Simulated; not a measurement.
# The interstitial Na_i (void) in SiC (F-43m) at charge +1

How does the lattice of SiC (F-43m) respond to Na_i (void) at charge +1, and which states lie at the filling edge? The model is a cell of 54 host atoms with 1 Na put in.

Method: plane-wave PAW DFT, r2SCAN; relaxation and single points of a defect supercell at fixed charge in a uniform background.

## 1. Set-up

The cell holds 55 atoms: 27 Si, 27 C and 1 Na. Cell: a = 9.242 Å, b = 9.242 Å, c = 9.242 Å, α = 60.0°, β = 60.0°, γ = 60.0°. It derives from SiC (space group F-43m). Nearest the centre at fractional (0.250, 0.250, 0.917): Na55 at 0.00 Å, Si25 at 1.89 Å, Si7 at 1.89 Å, Si19 at 1.89 Å, Si29 at 1.89 Å, C20 at 2.18 Å, C8 at 2.18 Å, C2 at 2.18 Å. The cell carries charge +1.

Known beforehand: the electronic dielectric constant, 7.06, and the static one, 10.43, computed on the host (DFPT, PBEsol, on the r2SCAN cell), and a cell off the functional's own equilibrium shifts the ionic part.

The cell's shortest repeat is 9.2 Å.

## 2. Geometry, r2SCAN

Each atom starts 0.05 Å or so off its site in a random direction: a symmetric start keeps its symmetry, and would miss off-centre moves and Jahn–Teller distortions. Forces are taken on a 2×2×2 shifted mesh. The cell holds 1 electron fewer than the neutral one, with a uniform background that keeps it neutral on the whole.

File qp1.relax/input.yaml:

```yaml
crystal:
  lattice:
    - [0.0, 6.53488873, 6.53488873]
    - [6.53488873, 0.0, 6.53488873]
    - [6.53488873, 6.53488873, 0.0]
  atoms:
    - { symbol: Si, position: [0.0, 0.0, 0.0] }
    - { symbol: C, position: [0.08333333, 0.08333333, 0.08333333] }
    - { symbol: Si, position: [0.0, 0.0, 0.33333333] }
    - { symbol: C, position: [0.08333333, 0.08333333, 0.41666667] }
    - { symbol: Si, position: [0.0, 0.0, 0.66666667] }
    - { symbol: C, position: [0.08333333, 0.08333333, 0.75] }
    - { symbol: Si, position: [0.0, 0.33333333, 0.0] }
    - { symbol: C, position: [0.08333333, 0.41666667, 0.08333333] }
    - { symbol: Si, position: [0.0, 0.33333333, 0.33333333] }
    - { symbol: C, position: [0.08333333, 0.41666667, 0.41666667] }
    - { symbol: Si, position: [0.0, 0.33333333, 0.66666667] }
    - { symbol: C, position: [0.08333333, 0.41666667, 0.75] }
    - { symbol: Si, position: [0.0, 0.66666667, 0.0] }
    - { symbol: C, position: [0.08333333, 0.75, 0.08333333] }
    - { symbol: Si, position: [0.0, 0.66666667, 0.33333333] }
    - { symbol: C, position: [0.08333333, 0.75, 0.41666667] }
    - { symbol: Si, position: [0.0, 0.66666667, 0.66666667] }
    - { symbol: C, position: [0.08333333, 0.75, 0.75] }
    - { symbol: Si, position: [0.33333333, 0.0, 0.0] }
    - { symbol: C, position: [0.41666667, 0.08333333, 0.08333333] }
    - { symbol: Si, position: [0.33333333, 0.0, 0.33333333] }
    - { symbol: C, position: [0.41666667, 0.08333333, 0.41666667] }
    - { symbol: Si, position: [0.33333333, 0.0, 0.66666667] }
    - { symbol: C, position: [0.41666667, 0.08333333, 0.75] }
    - { symbol: Si, position: [0.33333333, 0.33333333, 0.0] }
    - { symbol: C, position: [0.41666667, 0.41666667, 0.08333333] }
    - { symbol: Si, position: [0.33333333, 0.33333333, 0.33333333] }
    - { symbol: C, position: [0.41666667, 0.41666667, 0.41666667] }
    - { symbol: Si, position: [0.33333333, 0.33333333, 0.66666667] }
    - { symbol: C, position: [0.41666667, 0.41666667, 0.75] }
    - { symbol: Si, position: [0.33333333, 0.66666667, 0.0] }
    - { symbol: C, position: [0.41666667, 0.75, 0.08333333] }
    - { symbol: Si, position: [0.33333333, 0.66666667, 0.33333333] }
    - { symbol: C, position: [0.41666667, 0.75, 0.41666667] }
    - { symbol: Si, position: [0.33333333, 0.66666667, 0.66666667] }
    - { symbol: C, position: [0.41666667, 0.75, 0.75] }
    - { symbol: Si, position: [0.66666667, 0.0, 0.0] }
    - { symbol: C, position: [0.75, 0.08333333, 0.08333333] }
    - { symbol: Si, position: [0.66666667, 0.0, 0.33333333] }
    - { symbol: C, position: [0.75, 0.08333333, 0.41666667] }
    - { symbol: Si, position: [0.66666667, 0.0, 0.66666667] }
    - { symbol: C, position: [0.75, 0.08333333, 0.75] }
    - { symbol: Si, position: [0.66666667, 0.33333333, 0.0] }
    - { symbol: C, position: [0.75, 0.41666667, 0.08333333] }
    - { symbol: Si, position: [0.66666667, 0.33333333, 0.33333333] }
    - { symbol: C, position: [0.75, 0.41666667, 0.41666667] }
    - { symbol: Si, position: [0.66666667, 0.33333333, 0.66666667] }
    - { symbol: C, position: [0.75, 0.41666667, 0.75] }
    - { symbol: Si, position: [0.66666667, 0.66666667, 0.0] }
    - { symbol: C, position: [0.75, 0.75, 0.08333333] }
    - { symbol: Si, position: [0.66666667, 0.66666667, 0.33333333] }
    - { symbol: C, position: [0.75, 0.75, 0.41666667] }
    - { symbol: Si, position: [0.66666667, 0.66666667, 0.66666667] }
    - { symbol: C, position: [0.75, 0.75, 0.75] }
    - { symbol: Na, position: [0.25, 0.25, 0.916667] }
  host:
    repeats: [3, 3, 3]
    atoms:
      - { symbol: Si, position: [0.0, 0.0, 0.0] }
      - { symbol: C, position: [0.25, 0.25, 0.25] }
total_charge: 1
basis:
  ecutwfc: 500
  xc_grid: 2
hamiltonian:
  xc: r2scan
  pseudopotentials: { kind: paw, paw: { folder: soft_1 } }
kpoints:
  mp_grid: { grid: [2, 2, 2], shift: [0.5, 0.5, 0.5] }
scf:
  occupations: { method: fixed }
  max_iter: 100
output:
  forces: true
  charged_corrections:
    epsilon: 7.06
    static_epsilon: 10.43
    defect_position: [0.25, 0.25, 0.916667]
relax:
  f_tol: 0.02
  max_steps: 80
  random_displacement: { amplitude: 0.05, seed: 2693 }
checkpoint:
  write: "../qp1.relax.run"
  compress: false
  write_wavefunctions: true
  write_every: 100000
```

Command:

```bash
dft run input.yaml --threads 4 --pin off --max-ram 7536MiB --backend cpu --events-out ev --progress --plain --runs-dir out
```

Numbers of over 12 decimals in the logs are rounded to 6 here.

What it wrote:

```text
[... repeated set-up lines and file paths are left out, and long positions are rounded to six places ...]
Engine: dft, aarch64-unknown-linux-gnu
Pseudopotentials: kind: paw
Pseudopotential: Si, paw, valence charge 4, recommended cutoff 500 eV (meta_gga), soft_1/Si.paw
Pseudopotential: C, paw, valence charge 4, recommended cutoff 500 eV (meta_gga), soft_1/C.paw
Pseudopotential: Na, paw, valence charge 9, recommended cutoff 500 eV (meta_gga), soft_1/Na.paw
Functional definition: r2SCAN
  parameter k0 = 0.174
  parameter k1 = 0.065
  parameter a1 = 4.9479
  exchange = r2scan_x(k0 = k0, k1 = k1, a1 = a1)
  correlation = r2scan_c
Crystal: 55 atoms, lattice volume = 558.142 Å³
Basis set: ecut = 500 eV, 14163 PW (Γ), exchange–correlation on 144×144×144 points (8 copies of the dense FFT grid, shifted against one another)
Bands: 167, of which v1, the nominal top of the filled ones, is band 112 counted from 1 (111 counted from 0)
Symmetry: 1 space group operations
k-points: 4 of 8 (time reversal used)
Non-local potential: Si, projectors of the file, l = 0: 2, l = 1: 2, l = 2: 1
Non-local potential: C, projectors of the file, l = 0: 2, l = 1: 2, l = 2: 1
Non-local potential: Na, projectors of the file, l = 0: 3, l = 1: 2, l = 2: 1
PAW form: soft (Blöchl's): semilocal exchange-correlation on the pseudo side does not see the compensation charge
PAW frozen core: Si, regenerated for the run's functional (the file was generated under x = pbe(κ = 0.804, μ = 0.219515), c = pbe(β = 0.066725))
PAW frozen core: C, regenerated for the run's functional (the file was generated under x = pbe(κ = 0.804, μ = 0.219515), c = pbe(β = 0.066725))
PAW frozen core: Na, regenerated for the run's functional (the file was generated under x = pbe(κ = 0.804, μ = 0.219515), c = pbe(β = 0.066725))
PAW one-centre angular grid: Si, 302 points (default); XC on 160 Gauss nodes
PAW one-centre angular grid: C, 302 points (default); XC on 219 of its mesh's 2255 points in the sphere
PAW one-centre angular grid: Na, 302 points (default); XC on 317 of its mesh's 2451 points in the sphere
Initial density: superposition of atomic densities (chi_scale 0.1, normalization cell, long waves kept (reshape's long-wave potential 0.17 eV rms))
Initial wavefunctions: pseudopotential atomic-orbital guess
Functional: x = r2scan, c = r2scan; τ floored in thin density (d = 2e-4 eV/Å³)
SCF iter   1: F=—  HF=-25585.057463 eV  |F-HF|=—  |Δ(HF+E_count)|=         —  Δρ=1.36e-1  dr2=1.29e2  dr2_τ=1.40e1  ethr=3.10e-3  ⟨swp⟩=5.0  Hψ=2325  notcnv=0  defer=202
preconditioner: auto → Resta (q_TF=auto, 2.343 Å⁻¹)  ε∞=3.9  [insulator: Δε(μ)=3.467 eV  Ē_g=13.612 eV  n_scr=112 (ndim 8)  ℏωp=23.1 eV  f_vac=0.000  ε∞_Penn≈3.9]
SCF iter   2: F=—  HF=-25552.722077 eV  |F-HF|=—  |Δ(HF+E_count)|=    3.23e1  Δρ=5.10e-2  dr2=1.50e1  dr2_τ=1.38e0  ethr=3.10e-3  ⟨swp⟩=3.0  Hψ=1443  notcnv=0  defer=202
SCF iter   3: F=—  HF=-25552.929665 eV  |F-HF|=—  |Δ(HF+E_count)|=   2.08e-1  Δρ=1.87e-2  dr2=1.33e0  dr2_τ=4.92e-2  ethr=3.10e-3  ⟨swp⟩=3.0  Hψ=919  notcnv=0  defer=212
SCF iter   4: F=—  HF=-25553.174986 eV  |F-HF|=—  |Δ(HF+E_count)|=   2.45e-1  Δρ=2.00e-3  dr2=1.64e-2  dr2_τ=2.28e-3  ethr=5.93e-4  ⟨swp⟩=3.0  Hψ=970  notcnv=0  defer=211
SCF iter   5: F=—  HF=-25553.179792 eV  |F-HF|=—  |Δ(HF+E_count)|=   4.81e-3  Δρ=4.91e-4  dr2=1.14e-3  dr2_τ=8.69e-5  ethr=7.31e-6  ⟨swp⟩=2.5  Hψ=809  notcnv=0  defer=212
SCF iter   6: F=—  HF=-25553.180031 eV  |F-HF|=—  |Δ(HF+E_count)|=   2.39e-4  Δρ=1.43e-4  dr2=1.22e-4  dr2_τ=1.72e-5  ethr=5.07e-7  ⟨swp⟩=2.0  Hψ=1048  notcnv=0  defer=212
SCF iter   7: F=-25553.180026 eV  HF=-25553.180025 eV  |F-HF|=4.06e-7  |Δ(HF+E_count)|=   5.87e-6  Δρ=2.88e-5  dr2=3.88e-6  dr2_τ=2.66e-7  ethr=4.46e-9  ⟨swp⟩=4.0  Hψ=2564  notcnv=0
SCF 1 converged in 7 iterations: F = -25553.180026 eV  dr2 = 3.88e-6
  greatest PAW one-centre occupation: 1.004 electrons in one spin orbital (limit 2), on the Na atom at site 54 (counted from 0), in its partial waves of l = 1
relax step   1: F+E_penalty+E_count = -25553.18002559 eV  Δ(F+E_penalty+E_count) = +0.000e0 eV  max|allowed force component| = 6.261e0 eV/Å  Δτ_max = 0.0000 Å  (7 SCF iters, dr2 threshold 1.00e-5 eV, accepted)
[... the SCF cycles and remarks between the steps are left out from here to the last step ...]
relax step   2: F+E_penalty+E_count = -25557.24098542 eV  Δ(F+E_penalty+E_count) = -4.061e0 eV  max|allowed force component| = 2.048e0 eV/Å  Δτ_max = 0.1579 Å  (6 SCF iters, dr2 threshold 1.00e-4 eV, accepted)
relax step   3: F+E_penalty+E_count = -25557.96515799 eV  Δ(F+E_penalty+E_count) = -7.242e-1 eV  max|allowed force component| = 1.434e-1 eV/Å  Δτ_max = 0.0817 Å  (5 SCF iters, dr2 threshold 1.00e-4 eV, accepted)
relax step   4: F+E_penalty+E_count = -25557.96906232 eV  Δ(F+E_penalty+E_count) = -3.904e-3 eV  max|allowed force component| = 1.154e-2 eV/Å  Δτ_max = 0.0064 Å  (4 SCF iters, dr2 threshold 1.29e-6 eV, accepted)
iter 1 solved again at ethr=4.38e-10 eV; its pass at ethr=3.10e-3 eV (dr2=9.80e-7 eV) is discarded
SCF iter   1: F=—  HF=-25557.969062 eV  |F-HF|=—  |Δ(HF+E_count)|=         —  Δρ=1.54e-5  dr2=9.80e-7  dr2_τ=8.38e-8  ethr=4.38e-10  ⟨swp⟩=1.0  Hψ=1572  notcnv=0  defer=212
SCF iter   2: F=—  HF=-25557.969062 eV  |F-HF|=—  |Δ(HF+E_count)|=   2.63e-7  Δρ=9.30e-6  dr2=3.38e-7  dr2_τ=7.74e-9  ethr=4.37e-10  ⟨swp⟩=2.0  Hψ=881  notcnv=0  defer=212
SCF iter   3: F=-25557.969063 eV  HF=-25557.969063 eV  |F-HF|=2.60e-9  |Δ(HF+E_count)|=   2.14e-7  Δρ=1.71e-6  dr2=1.43e-8  dr2_τ=3.06e-9  ethr=4.46e-11  ⟨swp⟩=3.0  Hψ=2130  notcnv=0
SCF 5 converged in 3 iterations: F = -25557.969063 eV  dr2 = 1.43e-8
relax step   5: F+E_penalty+E_count = -25557.96906252 eV  Δ(F+E_penalty+E_count) = -1.956e-7 eV  max|allowed force component| = 1.156e-2 eV/Å  Δτ_max = 0.0000 Å  (3 SCF iters, accepted)
NSCF: frozen V_eff on 4 k-points
the band table was solved once a step of the walk had ended and its energy, with any forces and stress, was formed, with the checks that follow a solve (3864 applications of the Hamiltonian). They found nothing against the state; [...]
iter 1 solved again at ethr=6.42e-12 eV; its pass at ethr=3.10e-3 eV (dr2=1.44e-8 eV) is discarded
SCF iter   1: F=—  HF=-25557.969063 eV  |F-HF|=—  |Δ(HF+E_count)|=         —  Δρ=1.71e-6  dr2=1.43e-8  dr2_τ=3.06e-9  ethr=6.42e-12  ⟨swp⟩=1.0  Hψ=1868  notcnv=0
SCF iter   2: F=-25557.969063 eV  HF=-25557.969063 eV  |F-HF|=2.68e-9  |Δ(HF+E_count)|=   3.29e-9  Δρ=9.57e-7  dr2=4.01e-9  dr2_τ=1.40e-10  ethr=6.40e-12  ⟨swp⟩=3.0  Hψ=1547  notcnv=0
SCF 6 converged in 2 iterations: F = -25557.969063 eV  dr2 = 4.01e-9
NSCF: frozen V_eff on 4 k-points
the band table was solved once a step of the walk had ended and its energy, with any forces and stress, was formed, with the checks that follow a solve (2480 applications of the Hamiltonian). They found nothing against the state; [...]
SCF converged after 2 iterations
Free energy (F): -25557.969063 eV
Harris-Foulkes:  -25557.969063 eV  (|F-HF|=2.68e-9)
Internal energy: -25557.969063 eV  (E = F + TS)
E sigma→0 (E₀):  -25557.969063 eV
Fermi energy:    9.536178 eV
--- Per-component energies (eV) ---
  E_band       = 554.978622
  E_kinetic    = 3730.423769
  E_local      = -4223.406463  (includes V_loc(G=0)·N_el)
  E_nonlocal   = 1471.885269
  E_hartree    = 1508.890034
  E_xc         = -2771.143026
  E_vxc        = -3228.158605  (∫ρ·V_xc dr)
  E_paw        = -17036.114711  (= ΣΔE_a)
  E_vpaw       = -364.745785  (= ΣTr[D̂ρ^β])
  E_aug_tail   = 0.000377  (compensation charges beyond the density's cutoff)
  E_vtau       = 151.200088  (kinetic-family band-sum trace: ∫τ·v_τ [+ j·A + Jᵃ·Aᵃ] dr)
  E_ewald      = -8235.745456
  E_core_change = -2.758856  (= ΣΔE_core)
  E_smearing   = -0.000000  (= −TS)
  E_closure    = -0.000000  (closes the sum)
  E_deformation_potential = 18.488653  (in the stress; not in F)
  Σ components = -25557.969063   (vs F -25557.969063, Δ=0.00e0)
--- Forces (eV/Å), atoms counted from 1 ---
  atom   1  Si     0.00047341     0.00129868    -0.00303388
  atom   2  C      0.00213838    -0.00004020     0.00880177
  [... 4 atoms left out ...]
  atom   7  Si    -0.00431618    -0.01142632    -0.01088315
  atom   8  C     -0.00390376     0.00503045     0.00219942
  [... 10 atoms left out ...]
  atom  19  Si    -0.00839721     0.00305908    -0.00700150
  atom  20  C     -0.00089869    -0.00275205     0.00004641
  [... 3 atoms left out ...]
  atom  24  C      0.00572775    -0.00059369     0.00331142
  atom  25  Si     0.01154119     0.00064315     0.00619646
  [... 3 atoms left out ...]
  atom  29  Si    -0.00748562    -0.00753293     0.00108579
  atom  30  C      0.00096719     0.00192666    -0.00110493
  [... 24 atoms left out ...]
  atom  55  Na     0.00181186     0.00184921    -0.00006274
  max |Σ_I F_I| component: 1.75e-3 eV/Å
--- Charged-cell corrections in eV (Makov–Payne, q = +1.000 e, ε = 10.430) ---
  F (periodic)     = -25557.969063  (uncorrected; the corrections below are reported, never added to it)
  E_corr1          = +0.242156  (monopole, q²α_M/2εL)
  F Makov-Payne    = -25557.726906  (F + E_corr1; no measured alignment; for a localised charge, not one spread in a band: unchecked)
  no potential alignment in this run, which stands beside a crystal: run the host's input off dft write-host-input, and read the two finished runs by dft place-levels (neither reads a slab, a wire or a sheet, whose cell leaves a vacuum)
--- Band table (eV) ---
  k-point 0: bands = ["-44.8989", "-15.5483", "-15.5475", "-15.5473", [... 159 left out ...] "18.1019", "18.5783", "18.5956", "18.5957"]
  k-point 1: bands = ["-44.8989", "-15.5483", "-15.5475", "-15.5473", [... 159 left out ...] "18.2113", "18.3541", "18.3752", "18.4096"]
  [... further k-points left out ...]
--- Relaxed structure (5 steps of the walk, 5 accepted, 0 SCFs on fresh bases) ---
  F+E_penalty+E_count = -25557.96906252 eV   max|allowed force component| = 1.156e-2 eV/Å
  atoms:
    - { symbol: Si, position: [-0.000476, -0.000607, 0.000222] }
    - { symbol: C, position: [0.081110, 0.080969, 0.086078] }
    [... 4 atoms left out ...]
    - { symbol: Si, position: [-0.026593, 0.342165, 0.009378] }
    - { symbol: C, position: [0.081129, 0.418881, 0.086079] }
    [... 10 atoms left out ...]
    - { symbol: Si, position: [0.342265, -0.026725, 0.009331] }
    - { symbol: C, position: [0.419021, 0.081001, 0.086071] }
    [... 3 atoms left out ...]
    - { symbol: C, position: [0.419023, 0.080961, 0.748183] }
    - { symbol: Si, position: [0.342351, 0.342097, 0.009340] }
    [... 3 atoms left out ...]
    - { symbol: Si, position: [0.342286, 0.342147, 0.640446] }
    - { symbol: C, position: [0.419007, 0.418886, 0.748182] }
    [... 24 atoms left out ...]
    - { symbol: Na, position: [0.250064, 0.249935, 0.917101] }
```

Elapsed: 2.1 min, on 4 threads of Arm Neoverse V1, shared host; peak memory 2.8 GiB; 8.2 min of CPU time.

The steps of the relaxation:

```
step  energy less that of the first step (eV)  largest force component (eV/Å)
   1                                   0.0000                          6.2605
   2                                  -4.0610                          2.0485
   3                                  -4.7851                          0.1434
   4                                  -4.7890                          0.0115
   5                                  -4.7890                          0.0116
```

The atoms that moved most (Å, from the sites as typed, ahead of the random displacement, the mean shift of all atoms taken out):

```
atom      dx      dy      dz  length
Si29  -0.116  -0.116   0.116   0.201
Si25   0.116   0.117   0.116   0.201
 Si7   0.117  -0.116  -0.116   0.201
Si19  -0.116   0.116  -0.116   0.201
 C26   0.050   0.050   0.050   0.086
 C28  -0.050  -0.050   0.050   0.086
 C44   0.050  -0.049  -0.050   0.086
 C32  -0.050   0.050  -0.049   0.086
```

The largest force component ends at 0.0116 eV/Å, within the tolerance of 0.02 eV/Å. The energy fell by 4.79 eV, counted from the randomly displaced start.

Neighbours of Na55 at the end:

```
atom  distance (Å)
Si29         2.088
 Si7         2.088
Si19         2.088
Si25         2.088
 C12         2.208
 C24         2.208
 C30         2.208
  C2         2.208
  C8         2.208
 C20         2.208
```

(Part 1 of 2 ends here.)

[Logs are printed without paths, hosts, clocks, repeated set-up lines and the standing remarks that a program may print on its own settings, such as how far it seeks lower states.]

[Hosts, paths, dates, database ids (printed as entryN), source tags and the programs' standing remarks are cut or masked in the printed files.]

[A defect's name tells the site on which it was built; relaxed atoms can leave that site.]

[For some hosts the program warned that the k-mesh of the response run may be too coarse for force constants and the static dielectric constant; such warnings are not shown here.]
